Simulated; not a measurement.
# Angle-resolved view of monolayer H-MoTe2, part 3 of 3

Wanted: the bands by layer, the work function or ionisation potential, and valence spectra of monolayer H-MoTe2.

Measurements to set the runs against:
- Band energy, valence band maximum at K minus valence band top at Gamma: 0.615 eV (ARPES (He I, 21.2 eV); pristine exfoliated monolayer, measured at 30-40 K). “Direct Measurement of the Electronic Structure and band gap nature of atomic-layer-thick 2H-MoTe2”, 2020, arxiv:2001.05894.
- Spin–orbit splitting, valence band spin splitting at K: 212 meV (ARPES, Gaussian fit of EDC; pristine exfoliated monolayer, measured at 30-40 K). “Direct Measurement of the Electronic Structure and band gap nature of atomic-layer-thick 2H-MoTe2”, 2020, arxiv:2001.05894.

DFT, PBEsol, plane-wave PAW, default files, scalar-relativistic (the session's first sound run).

So far, gap on the k-mesh (eV): step 3 (relaxing the atoms) 1.03; step 4 (layer-resolved bands, DOS and potential) 1.03.

## Step 5: With spin–orbit coupling

This step: DFT, PBEsol, plane-wave PAW, default files, with spin-orbit coupling.

Spin–orbit coupling splits and shifts levels of heavy atoms, so the bands are solved again with spinors.

The input, input.yaml:

```yaml
crystal:
  lattice:
    - [3.5602328138, 0.0, 0.0]
    - [-1.7801164069, 3.0832520602, 0.0]
    - [0.0, 0.0, 18.5799740004]
  atoms:
    - { symbol: Te, position: [0.3333333333, 0.6666666667, 0.595457358] }
    - { symbol: Mo, position: [0.0, 0.0, 0.5] }
    - { symbol: Te, position: [0.3333333333, 0.6666666667, 0.404542642] }
kpoints:
  mp_grid: { grid: [12, 12, 1] }
  band_path:
    path:
      - [0.3333333333333, 0.3333333333333, 0.0]
      - [0.0, 0.0, 0.0]
      - [0.5, 0.0, 0.0]
      - [0.3333333333333, 0.3333333333333, 0.0]
    npoints: 20
scf:
  occupations: { method: fermi_dirac, width: 0.02 }
  n_extra_bands: 16
hamiltonian:
  xc: pbesol
  pseudopotentials: { kind: paw_fr }
output:
  forces: true
  write_potential: true
  volumetric_format: []
  fatbands: true
magnetization:
  noncollinear: true
  spin_orbit: true
```

Started as:

```sh
> dft run input.yaml --threads 2 --pin off --max-ram 4096MiB --backend cpu --events-out ev --progress --plain --runs-dir out
```

Numbers of over 12 decimals in the logs are rounded to 6 here.

The log of the run:

```text
[...]
non-collinear run that drives no moment, with spin-orbit: no starting moment large enough to seed its density (crystal.atoms[].spin), no starting occupations that ask for one, no magnetisation constraint and no magnetic field, so the semilocal B_xc is pinned to zero
Crystal: 3 atoms, lattice volume = 203.954 Å³
Basis set: ecut = 420 eV, 3945 PW (Γ), exchange–correlation on 48×48×250 points (8 copies of the dense FFT grid, shifted against one another)
Bands: 62, of which v1, the nominal top of the filled ones, is band 46 counted from 1 (45 counted from 0)
Symmetry: 12 space group operations + 12 with time reversal
[...]
k-points: 19 of 144 (time reversal used)
Projection manifold: j_resolved (fully-relativistic pseudo-atomic orbitals)
[...]
SCF iter   1: F=—  HF=-18708.452771 eV  |F-HF|=—  |Δ(HF+E_count)|=         —  Δρ=3.16e-2  dr2=2.76e0  dr2_m=0.00e0 (ungated)  ethr=3.10e-3  |M|=0.00e0 ∫|m|=0.00e0 μB  |m|>n=0.0e0 m-floor=0.0e0 τ_xc=0.0e0  β_m=0.30  ⟨swp⟩=11.1  Hψ=7066  notcnv=0  defer=32
[...]
spin=Noncollinear: Resta preconditioning applied to the charge; magnetization (m_x, m_y, m_z) channels mix plain (no charge-response kernel on spin).
SCF iter   2: F=—  HF=-18707.909386 eV  |F-HF|=—  |Δ(HF+E_count)|=   5.43e-1  Δρ=1.37e-2  dr2=8.88e-1  dr2_m=0.00e0 (ungated)  ethr=3.10e-3  |M|=0.00e0 ∫|m|=0.00e0 μB  |m|>n=0.0e0 m-floor=0.0e0 τ_xc=0.0e0  β_m=0.34  ⟨swp⟩=2.4  Hψ=1755  notcnv=0  defer=159
[...]
SCF iter   9: F=-18707.693376 eV  HF=-18707.693376 eV  |F-HF|=3.89e-9  |Δ(HF+E_count)|=   3.16e-8  Δρ=1.56e-6  dr2=7.29e-9  dr2_m=0.00e0 (ungated)  ethr=2.17e-10  |M|=0.00e0 ∫|m|=0.00e0 μB  |m|>n=0.0e0 m-floor=0.0e0 τ_xc=0.0e0  ⟨swp⟩=20.6  Hψ=10505  notcnv=0
SCF 1 converged in 9 iterations: F = -18707.693376 eV  dr2 = 7.29e-9
[...]
SCF converged after 9 iterations
Magnetization: |M| = 0.0000 μB,  M = (+0.0000, +0.0000, +0.0000) μB
Absolute magnetization: 0.0000 μB (∫|m|)
  site 0: m = (+0.0000, +0.0000, +0.0000) μB, |m| = 0.0000 μB  (R = 1.12 Å)
  site 1: m = (+0.0000, +0.0000, +0.0000) μB, |m| = 0.0000 μB  (R = 1.12 Å)
  site 2: m = (+0.0000, +0.0000, +0.0000) μB, |m| = 0.0000 μB  (R = 1.12 Å)
Free energy (F): -18707.693376 eV
[...]
Internal energy: -18707.693376 eV  (E = F + TS)
E sigma→0 (E₀):  -18707.693376 eV
Fermi energy:    1.859807 eV
[...]
--- Forces (eV/Å), atoms counted from 1 ---
  atom   1  Te    -0.00000000    -0.00000000     0.06166644
  atom   2  Mo     0.00000000     0.00000000     0.00000000
  atom   3  Te     0.00000000    -0.00000000    -0.06166644
  max |Σ_I F_I| component: 6.94e-18 eV/Å
--- Band table (eV; the first three rows and the last of 19) ---
  k-point 0: bands = [... 42 lower, 0.4943, 0.4943, 0.9922, 0.9922, 4.0479, 4.0479, 4.3994, 4.3994, ... 12 higher]
  k-point 1: bands = [... 42 lower, 0.5483, 0.5483, 0.9787, 0.9787, 3.8657, 3.8657, 4.0389, 4.0389, ... 12 higher]
  k-point 2: bands = [... 42 lower, 0.5491, 0.5491, 0.8776, 0.8776, 3.3119, 3.3119, 3.4974, 3.4974, ... 12 higher]
  k-point 18: bands = [... 42 lower, -0.3439, -0.3181, 1.1930, 1.4136, 2.3094, 2.3430, 3.2829, 3.3463, ... 12 higher]
```

It took 2.5 min on 2 threads of Arm Neoverse V2, shared host; peak memory 1.1 GiB.

This step gave:

| Property | Result |
| --- | --- |
| free energy | -18707.6934 eV |
| Fermi energy | 1.860 eV |
| gap on the k-mesh | 0.8958 eV |
| gap on the path | 0.8958 eV |
| least direct gap on the path | 0.8958 eV |
| valence top on path | 0 eV |
| ionisation potential, upper face | 4.886 eV |
| upper vacuum level less the lowest empty level (Kohn–Sham affinity) | 3.990 eV |
| ionisation potential, lower face | 4.886 eV |

Electronic bands along the path, in eV, zero at the valence-band maximum; v1 is the highest filled band, c1 the lowest empty one:

| point | v4 | v3 | v2 | v1 | c1 | c2 | c3 | c4 |
| --- | --- | --- | --- | --- | --- | --- | --- | --- |
| K | -1.76 | -1.73 | -0.22 | 0.00 | 0.90 | 0.93 | 1.87 | 1.93 |
| halfway | -1.08 | -0.72 | -0.65 | -0.60 | 1.25 | 1.34 | 1.69 | 1.79 |
| Γ | -0.92 | -0.92 | -0.42 | -0.42 | 2.63 | 2.63 | 2.99 | 2.99 |
| halfway | -1.03 | -1.03 | -0.81 | -0.81 | 1.48 | 1.48 | 2.04 | 2.04 |
| M | -0.83 | -0.83 | -0.44 | -0.44 | 1.26 | 1.26 | 1.64 | 1.64 |
| halfway | -1.58 | -1.57 | -0.40 | -0.22 | 1.24 | 1.25 | 1.84 | 1.95 |
| K | -1.76 | -1.73 | -0.22 | 0.00 | 0.90 | 0.93 | 1.87 | 1.93 |

Side by side:

| quantity | this run | base run | difference |
| --- | --- | --- | --- |
| ionisation potential, upper face (eV) | 4.8855 | 5.0215 | -0.136 |
| upper vacuum level less the lowest empty level (Kohn–Sham affinity) (eV) | 3.9897 | 3.991 | -0.00130 |
| gap on the k-mesh (eV) | 0.89581 | 1.0305 | -0.135 |

The two runs differ clearly in the gap on the k-mesh: 0.896 eV against 1.03 eV.

## Step 6: With LDA

This step: DFT, LDA, plane-wave PAW, default files, scalar-relativistic.

The run is repeated with LDA on the same cell, to see how much the levels hang on the functional.

The input, input.yaml:

```yaml
crystal:
  lattice:
    - [3.5602328138, 0.0, 0.0]
    - [-1.7801164069, 3.0832520602, 0.0]
    - [0.0, 0.0, 18.5799740004]
  atoms:
    - { symbol: Te, position: [0.3333333333, 0.6666666667, 0.595457358] }
    - { symbol: Mo, position: [0.0, 0.0, 0.5] }
    - { symbol: Te, position: [0.3333333333, 0.6666666667, 0.404542642] }
kpoints:
  mp_grid: { grid: [12, 12, 1] }
scf:
  occupations: { method: fermi_dirac, width: 0.02 }
  n_extra_bands: 8
hamiltonian:
  xc: lda
  pseudopotentials: { kind: paw }
output:
  forces: true
  write_potential: true
  volumetric_format: []
  eigenstates:
    kpoints:
      - [0.33333333, 0.33333333, 0.0]
      - [0.31666667, 0.31666667, 0.0]
      - [0.3, 0.3, 0.0]
      - [0.28333333, 0.28333333, 0.0]
      - [0.26666667, 0.26666667, 0.0]
      - [0.25, 0.25, 0.0]
      # [... 40 more points ...]
      - [0.36666667, 0.26666667, 0.0]
      - [0.35, 0.3, 0.0]
    e_range: [-8.0, 6.0]
    unfold:
      supercell_matrix: [[1, 0, 0], [0, 1, 0], [0, 0, 1]]
      layers:
        axis: 3
        edges: [0.188375, 0.427745, 0.45183, 0.54817, 0.572255, 0.811625]
```

The log of the run:

```text
[...]
Crystal: 3 atoms, lattice volume = 203.954 Å³
Basis set: ecut = 420 eV, 3945 PW (Γ)
Bands: 31, of which v1, the nominal top of the filled ones, is band 23 counted from 1 (22 counted from 0)
Symmetry: 12 space group operations
[...]
k-points: 19 of 144 (time reversal used)
[...]
SCF iter   1: F=—  HF=-18497.916484 eV  |F-HF|=—  |Δ(HF+E_count)|=         —  Δρ=4.37e-3  dr2=1.82e-2  ethr=1.77e-3  ⟨swp⟩=10.2  Hψ=3127  notcnv=0
[...]
SCF iter   7: F=-18497.915511 eV  HF=-18497.915511 eV  |F-HF|=1.66e-9  |Δ(HF+E_count)|=   5.37e-7  Δρ=4.51e-6  dr2=7.10e-8  ethr=2.17e-10  ⟨swp⟩=17.4  Hψ=4958  notcnv=0
SCF 1 converged in 7 iterations: F = -18497.915511 eV  dr2 = 7.10e-8
[...]
SCF converged after 7 iterations
Free energy (F): -18497.915511 eV
[...]
Internal energy: -18497.915511 eV  (E = F + TS)
E sigma→0 (E₀):  -18497.915511 eV
Fermi energy:    1.608106 eV
[...]
--- Forces (eV/Å), atoms counted from 1 ---
  atom   1  Te     0.00000000    -0.00000000    -0.19907943
  atom   2  Mo     0.00000000     0.00000000     0.00000000
  atom   3  Te    -0.00000000    -0.00000000     0.19907943
  max |Σ_I F_I| component: 2.78e-17 eV/Å
--- Band table (eV; the first three rows and the last of 19) ---
  k-point 0: bands = [... 19 lower, -0.4582, 0.1775, 0.1775, 0.7685, 4.1706, 4.1706, 4.4771, 4.4771, ... 4 higher]
  k-point 1: bands = [... 19 lower, -0.5587, 0.0515, 0.3297, 0.7526, 3.7904, 3.9367, 4.2612, 4.2742, ... 4 higher]
  k-point 2: bands = [... 19 lower, -0.3380, -0.2576, 0.3670, 0.6481, 3.1258, 3.3053, 3.8026, 4.4630, ... 4 higher]
  k-point 18: bands = [... 19 lower, -1.7962, -1.7228, -0.5108, 1.0952, 2.1208, 3.1169, 3.6539, 5.1934, ... 4 higher]
```

Run time: 17 s. Hardware: 2 threads; peak memory 0.47 GiB; 34 s of CPU time.

This step gave:

```
free energy                                                         : -18497.9155 eV
Fermi energy                                                        : 1.608 eV
gap on the k-mesh                                                   : 1.026 eV
ionisation potential, upper face                                    : 5.217 eV
upper vacuum level less the lowest empty level (Kohn–Sham affinity) : 4.191 eV
ionisation potential, lower face                                    : 5.217 eV
```

A(k,E), total over k along the path and E. Zero: valence-band maximum.

Ten even steps from '0' (0.0 eV⁻¹) to '9' (4.5 eV⁻¹), each cell a mean:
```
333310000000000000113457422333
000122343347974333321244751000
000000000488688410013200021000
454332024740002766620000002754
433555776100000044444433344124
123343410000000000333344443421
210000000000000000000000000012
100000000000000000000000000001
233331012333433320000133433332
000026765446865456667644300000
113430234542324565544322342210
220013124489999412331111123222
000221346520001551012343332200
778743343000000026200000013577
132246310000000001564333443331
410322210000000000113200000014
776442134300000233232133333467
000000000134333200001310024300
000000000000000000000023320000
000000000000000000000000000000
000000000000000000000000000000
000000000000000000000000000000
```
Columns: k along the path (Å⁻¹) from 0 to 2.78; rows upwards: E (eV) from -7.19 to 4.12.

Peaks of A(k,E) at the labelled points: for each region the eleven nearest the zero at most, each over 6 % of that point's highest, and the highest may be left out; weight and spread sum the levels within three half widths or 0.3 eV, so near peaks share levels. Peaks of the spectral function, the first 40 of 85 rows:

| point | weight on | E (eV) | A (1/eV) | weight near the peak | rms spread of levels (eV) |
| --- | --- | --- | --- | --- | --- |
| K | total | -4.45 | 6.945 | 2 | 0.083 |
| K | total | -4.29 | 6.921 | 2 | 0.083 |
| K | total | -3.73 | 6.429 | 1 | 0 |
| K | total | -2.89 | 8.556 | 2 | 0.037 |
| K | total | -2.83 | 8.606 | 2 | 0.037 |
| K | total | -1.61 | 6.403 | 1 | 0 |
| K | total | -0.01 | 6.275 | 1 | 0 |
| K | total | 1.03 | 6.282 | 1 | 0 |
| K | total | 2.01 | 6.257 | 1 | 0 |
| K | total | 2.55 | 6.361 | 1 | 0 |
| K | total | 4.09 | 6.336 | 1 | 0 |
| K | top | -4.45 | 1.718 | 0.545 | 0.083 |
| K | top | -4.29 | 2.06 | 0.545 | 0.083 |
| K | top | -3.73 | 1.786 | 0.278 | 0 |
| K | top | -2.83 | 2.944 | 0.621 | 0.036 |
| K | top | -1.61 | 1.557 | 0.243 | 0 |
| K | top | -0.01 | 0.499 | 0.079 | 0 |
| K | top | 1.03 | 0.178 | 0.027 | 0 |
| K | top | 2.01 | 1.402 | 0.226 | 0 |
| K | top | 2.55 | 0.571 | 0.088 | 0 |
| K | top | 4.09 | 0.864 | 0.136 | 0 |
| K | middle | -4.45 | 2.034 | 0.464 | 0.079 |
| K | middle | -4.29 | 1.196 | 0.464 | 0.079 |
| K | middle | -3.73 | 1.65 | 0.257 | 0 |
| K | middle | -2.89 | 3.144 | 0.54 | 0.024 |
| K | middle | -1.61 | 2.552 | 0.398 | 0 |
| K | middle | -0.01 | 5.009 | 0.799 | 0 |
| K | middle | 1.03 | 5.233 | 0.835 | 0 |
| K | middle | 2.01 | 3.181 | 0.505 | 0 |
| K | middle | 2.55 | 4.713 | 0.744 | 0 |
| K | middle | 4.09 | 3.614 | 0.571 | 0 |
| Γ | total | -4.91 | 6.372 | 1 | 0 |
| Γ | total | -1.73 | 13.18 | 3 | 0.084 |
| Γ | total | -1.55 | 7.234 | 3 | 0.084 |
| Γ | total | -0.93 | 12.44 | 2 | 0 |
| Γ | total | -0.33 | 6.491 | 1 | 0 |
| Γ | total | 3.07 | 13.05 | 2 | 0 |
| Γ | total | 3.37 | 12.72 | 4 | 0.153 |
| Γ | top | -4.91 | 1.411 | 0.222 | 0 |
| Γ | top | -1.73 | 1.076 | 0.463 | 0.083 |

From the valence-band maximum. Planar mean, electrostatic potential against z:

| z (Å) | planar mean, electrostatic potential (eV) |
| --- | --- |
| 0.0 | 5.22 |
| 0.5 | 5.22 |
| 1.0 | 5.22 |
| 1.5 | 5.22 |
| 2.0 | 5.22 |
| 2.5 | 5.22 |
| 3.0 | 5.22 |
| 3.5 | 5.22 |
| 4.0 | 5.21 |
| 4.5 | 5.20 |
| 5.0 | 5.16 |
| 5.5 | 4.98 |
| 6.0 | 4.25 |
| 6.5 | 1.21 |
| 7.0 | -2.71 |
| 7.5 | 0.480 |
| 8.0 | -3.50 |
| 8.5 | -5.06 |
| 9.0 | -11.7 |
| 9.5 | -12.7 |
| 10.0 | -5.71 |
| 10.5 | -4.04 |
| 11.0 | 0.488 |
| 11.5 | -2.25 |
| 12.0 | 0.252 |
| 12.5 | 4.02 |
| 13.0 | 4.92 |
| 13.5 | 5.14 |
| 14.0 | 5.20 |
| 14.5 | 5.21 |
| 15.0 | 5.22 |
| 15.5 | 5.22 |
| 16.0 | 5.22 |
| 16.5 | 5.22 |
| 17.0 | 5.22 |
| 17.5 | 5.22 |
| 18.0 | 5.22 |

Side by side:

| quantity | this run | base run | difference |
| --- | --- | --- | --- |
| ionisation potential, upper face (eV) | 5.2169 | 5.0215 | 0.195 |
| upper vacuum level less the lowest empty level (Kohn–Sham affinity) (eV) | 4.1913 | 3.991 | 0.200 |
| gap on the k-mesh (eV) | 1.0256 | 1.0305 | -0.00488 |

The two runs differ clearly in the upper vacuum level less the lowest empty level (Kohn–Sham affinity): 4.19 eV against 3.99 eV.

## Step 7: Spin texture

This step: DFT, PBEsol, plane-wave PAW, default files, with spin-orbit coupling.

With spinors each state has a spin direction, which spin-resolved photoemission measures; a small grid round the zone centre shows its winding.

The input, input.yaml:

```yaml
crystal:
  lattice:
    - [3.5602328138, 0.0, 0.0]
    - [-1.7801164069, 3.0832520602, 0.0]
    - [0.0, 0.0, 18.5799740004]
  atoms:
    - { symbol: Te, position: [0.3333333333, 0.6666666667, 0.595457358] }
    - { symbol: Mo, position: [0.0, 0.0, 0.5] }
    - { symbol: Te, position: [0.3333333333, 0.6666666667, 0.404542642] }
kpoints:
  mp_grid: { grid: [12, 12, 1] }
  band_path:
    path:
      - [-0.0849943, -0.0311101, 0.0]
      - [-0.0637457, -0.0417344, 0.0]
      - [-0.0424971, -0.0523586, 0.0]
      - [-0.0212486, -0.0629829, 0.0]
      - [0.0, -0.0736072, 0.0]
      - [0.0212486, -0.0842315, 0.0]
      # [... 73 more points ...]
      - [0.0637457, 0.0417344, 0.0]
      - [0.0849943, 0.0311101, 0.0]
    npoints: 1
scf:
  occupations: { method: fermi_dirac, width: 0.02 }
  n_extra_bands: 16
hamiltonian:
  xc: pbesol
  pseudopotentials: { kind: paw_fr }
output:
  forces: true
  write_potential: true
  volumetric_format: []
  fatbands: true
magnetization:
  noncollinear: true
  spin_orbit: true
```

The log of the run:

```text
[...]
Crystal: 3 atoms, lattice volume = 203.954 Å³
Basis set: ecut = 420 eV, 3945 PW (Γ), exchange–correlation on 48×48×250 points (8 copies of the dense FFT grid, shifted against one another)
Bands: 62, of which v1, the nominal top of the filled ones, is band 46 counted from 1 (45 counted from 0)
Symmetry: 12 space group operations + 12 with time reversal
[...]
k-points: 19 of 144 (time reversal used)
Projection manifold: j_resolved (fully-relativistic pseudo-atomic orbitals)
[...]
SCF iter   1: F=—  HF=-18708.452771 eV  |F-HF|=—  |Δ(HF+E_count)|=         —  Δρ=3.16e-2  dr2=2.76e0  dr2_m=0.00e0 (ungated)  ethr=3.10e-3  |M|=0.00e0 ∫|m|=0.00e0 μB  |m|>n=0.0e0 m-floor=0.0e0 τ_xc=0.0e0  β_m=0.30  ⟨swp⟩=11.1  Hψ=7066  notcnv=0  defer=32
[...]
SCF iter   9: F=-18707.693376 eV  HF=-18707.693376 eV  |F-HF|=3.89e-9  |Δ(HF+E_count)|=   3.16e-8  Δρ=1.56e-6  dr2=7.29e-9  dr2_m=0.00e0 (ungated)  ethr=2.17e-10  |M|=0.00e0 ∫|m|=0.00e0 μB  |m|>n=0.0e0 m-floor=0.0e0 τ_xc=0.0e0  ⟨swp⟩=20.6  Hψ=10505  notcnv=0
SCF 1 converged in 9 iterations: F = -18707.693376 eV  dr2 = 7.29e-9
[...]
SCF converged after 9 iterations
Magnetization: |M| = 0.0000 μB,  M = (+0.0000, +0.0000, +0.0000) μB
Absolute magnetization: 0.0000 μB (∫|m|)
  site 0: m = (+0.0000, +0.0000, +0.0000) μB, |m| = 0.0000 μB  (R = 1.12 Å)
  site 1: m = (+0.0000, +0.0000, +0.0000) μB, |m| = 0.0000 μB  (R = 1.12 Å)
  site 2: m = (+0.0000, +0.0000, +0.0000) μB, |m| = 0.0000 μB  (R = 1.12 Å)
Free energy (F): -18707.693376 eV
[...]
Internal energy: -18707.693376 eV  (E = F + TS)
E sigma→0 (E₀):  -18707.693376 eV
Fermi energy:    1.859807 eV
[...]
--- Forces (eV/Å), atoms counted from 1 ---
  atom   1  Te    -0.00000000    -0.00000000     0.06166644
  atom   2  Mo     0.00000000     0.00000000     0.00000000
  atom   3  Te     0.00000000    -0.00000000    -0.06166644
  max |Σ_I F_I| component: 6.94e-18 eV/Å
--- Band table (eV; the first three rows and the last of 19) ---
  k-point 0: bands = [... 42 lower, 0.4943, 0.4943, 0.9922, 0.9922, 4.0479, 4.0479, 4.3994, 4.3994, ... 12 higher]
  k-point 1: bands = [... 42 lower, 0.5483, 0.5483, 0.9787, 0.9787, 3.8657, 3.8657, 4.0389, 4.0389, ... 12 higher]
  k-point 2: bands = [... 42 lower, 0.5491, 0.5491, 0.8776, 0.8776, 3.3119, 3.3119, 3.4974, 3.4974, ... 12 higher]
  k-point 18: bands = [... 42 lower, -0.3439, -0.3181, 1.1930, 1.4136, 2.3094, 2.3430, 3.2829, 3.3463, ... 12 higher]
```

Run time: 3.1 min. Hardware: 2 threads; peak memory 1.3 GiB.

This step gave:

```yaml
free_energy: -18707.6934 eV
fermi_energy: 1.860 eV
gap_on_the_k_mesh: 0.8958 eV
ionisation_potential_upper_face: 4.886 eV
upper_vacuum_level_less_the_lowest_empty_level_kohn_sham_affinity: 3.990 eV
ionisation_potential_lower_face: 4.886 eV
```

Band 43 along the map's middle row and column:

| kx (1/Å) | ky (1/Å) | E (eV) | <σx> | <σy> | <σz> |
| --- | --- | --- | --- | --- | --- |
| 0.00 | -0.15 | -0.88 | -0.24 | -0.36 | 0.60 |
| 0.00 | -0.11 | -0.90 | 0.05 | 0.28 | 0.67 |
| 0.00 | -0.07 | -0.91 | -0.20 | -0.04 | 0.21 |
| 0.00 | -0.04 | -0.92 | 0.01 | -0.05 | 0.49 |
| -0.15 | 0.00 | -0.92 | 0.00 | 0.00 | 0.95 |
| -0.11 | 0.00 | -0.92 | 0.00 | 0.00 | 0.97 |
| -0.07 | 0.00 | -0.92 | 0.00 | 0.00 | 0.99 |
| -0.04 | 0.00 | -0.92 | 0.00 | 0.00 | 0.99 |
| 0.00 | 0.00 | -0.92 | 0.00 | 0.00 | -0.63 |
| 0.04 | 0.00 | -0.92 | 0.00 | 0.00 | -0.99 |
| 0.07 | 0.00 | -0.92 | 0.00 | 0.00 | -0.99 |
| 0.11 | 0.00 | -0.92 | 0.00 | 0.00 | -0.97 |
| 0.15 | 0.00 | -0.92 | 0.00 | 0.00 | -0.95 |
| 0.00 | 0.04 | -0.92 | -0.03 | 0.01 | 0.76 |
| 0.00 | 0.07 | -0.91 | -0.21 | -0.03 | 0.05 |
| 0.00 | 0.11 | -0.90 | -0.15 | -0.31 | -0.49 |
| 0.00 | 0.15 | -0.88 | 0.26 | 0.45 | -0.35 |

Over the map, band 43 has a mean tangential spin of -0.00, a mean radial spin of +0.00 and a mean |σz| of 0.90, mostly out of the plane. Bands are counted by energy, so a crossing mixes characters, and in degenerate pairs only the sum is defined.

## Step 8: What came out

| Quantity | Value |
| --- | --- |
| ionisation potential | 5.02 eV |
| electron affinity (Kohn–Sham) | 3.99 eV |

The valence top of monolayer H-MoTe2 lies 5.02 eV below the vacuum and the lowest empty level 3.99 eV without spin–orbit coupling (4.89 and 3.99 eV with it). The gap on the path is direct at K; with spin–orbit coupling it is direct at K, 0.90 eV. At 21.2 eV the valence spectrum has its highest listed peaks within 10.8 eV at 0.5 eV (Mo 4d), 1.3 eV (Mo 4d), 2.4 eV (Mo 4d) and 4.3 eV (mixed, Te 5p leading). At 1486.7 eV the valence spectrum has its highest listed peaks within 13 eV at 0.6 eV (Mo 4d), 1.3 eV (Te 5p), 2.6 eV (Te 5p), 3.2 eV (Te 5p) and 4.3 eV (Te 5p). The shell named is the one with most of the intensity, cross sections included, not always the one with most states there. In the main run, from 1486.7 eV towards hard X-rays the Te 5s share grows by 18 points, as its cross section falls more slowly with photon energy than those of the shells it gains on. With spin-orbit coupling on, the ionisation potential moves from 5.02 to 4.89 eV. With LDA, the ionisation potential moves from 5.02 to 5.22 eV. Against experiment, the valence top at K less that at Γ, with spin–orbit coupling, is 0.42 eV here and 0.61 eV measured (“Direct Measurement of the Electronic Structure and band gap nature of atomic-layer-thick 2H-MoTe2”, 2020, arxiv:2001.05894), 0.19 eV lower in the calculation. Against experiment, the spin–orbit splitting of the valence top at K is 0.22 eV here and 0.21 eV measured (“Direct Measurement of the Electronic Structure and band gap nature of atomic-layer-thick 2H-MoTe2”, 2020, arxiv:2001.05894), alike to 0.05 eV. The in-plane lattice is the parent's, not this functional's own, and band edges are sensitive to such strain. The affinity uses the Kohn–Sham gap, which is too small, so the true affinity is lower and the true ionisation potential usually higher.

[Logs are printed without paths, hosts, clocks, repeated set-up lines and the standing remarks that a program may print on its own settings, such as how far it seeks lower states.]

[Hosts, paths, dates, database ids (printed as entryN), source tags and the programs' standing remarks are cut or masked in the printed files.]

[Maps of the electrostatic potential energy from the program leave out the sawtooth potential of an applied field or a dipole correction, so their vacuum need not be flat; work functions include it.]
